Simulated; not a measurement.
Some values are withheld and marked by numbers in brackets.

```cif
data_sis2
_symmetry_space_group_name_H-M 'P 1'
_symmetry_Int_Tables_number 1
_cell_length_a 7.7085
_cell_length_b 5.7032
_cell_length_c 18.0192
_cell_angle_alpha 90.000
_cell_angle_beta 90.000
_cell_angle_gamma 90.000
_cell_volume 792.17
loop_
_atom_site_label
_atom_site_type_symbol
_atom_site_fract_x
_atom_site_fract_y
_atom_site_fract_z
_atom_site_occupancy
S1 S 0.36367 0.67241 0.58590 1
S2 S 0.13633 0.17241 0.58590 1
S3 S 0.88900 0.68660 0.57576 1
S4 S 0.61100 0.18660 0.57576 1
Si5 Si 0.13441 0.82541 0.54162 1
Si6 Si 0.36559 0.32541 0.54162 1
Si7 Si 0.63441 0.14320 0.45838 1
Si8 Si 0.86559 0.64320 0.45838 1
S9 S 0.38900 0.28200 0.42424 1
S10 S 0.11100 0.78200 0.42424 1
S11 S 0.86367 0.29619 0.41410 1
S12 S 0.63633 0.79619 0.41410 1
_calc_subject 'Monolayer SiS2, strain -3 %: surface electronic structure'
_calc_method 'DFT, PBEsol, plane-wave PAW, scalar-relativistic; PAW set soft_1'
_calc_program 'unnamed code'
_calc_settings_of_one_run 'cutoff 420 eV, 4×6×1 k-mesh, Fermi-Dirac occupations, smearing width 0.02 eV, photon energies (21.2, 100, 1486.7, 5414.7, 9251.7) eV, gaussian fwhm 0.2 eV, lorentzian fwhm at zero 0.1 eV, lorentzian slope 0.05 eV per eV, sample temperature 300 K, light unpolarised, analyser angle 54.7 deg from the beam (unpolarised) or the polarisation (linear), emission gaussian fwhm 0.8 eV, emission angle 30 deg from the normal, DOS method Gaussian, spectral half width 0.1 eV, supercell matrix ([1, 0, 0], [0, 1, 0], [0, 0, 1]), primitive lattice ([7.708451, 0.0, 0.0], [0.0, 5.703184, 0.0], [0.0, 0.0, 18.019175]) Å, paw, PAW set soft 1'
_calc_cost '2 runs, 1.9 min in all on 4 threads of AMD EPYC (Zen 3), shared host (the runs of this entry)'
_calc_notes 'The affinity uses the Kohn–Sham gap, which is too small, so the true affinity is lower and the true ionisation potential usually higher.'
_calc_ionisation_potential '[1]'
_calc_electron_affinity_kohn_sham '3.18 eV'
```

Fill in the bracketed values.

[1] ionisation potential (SiS2): 6.42 eV. The valence top of monolayer SiS2, strain -3 % lies 6.42 eV below the vacuum and the lowest empty level 3.18 eV.

[Logs are printed without paths, hosts, clocks, repeated set-up lines and the standing remarks that a program may print on its own settings, such as how far it seeks lower states.]

[Hosts, paths, dates, database ids (printed as entryN), source tags and the programs' standing remarks are cut or masked in the printed files.]

[Maps of the electrostatic potential energy from the program leave out the sawtooth potential of an applied field or a dipole correction, so their vacuum need not be flat; work functions include it.]
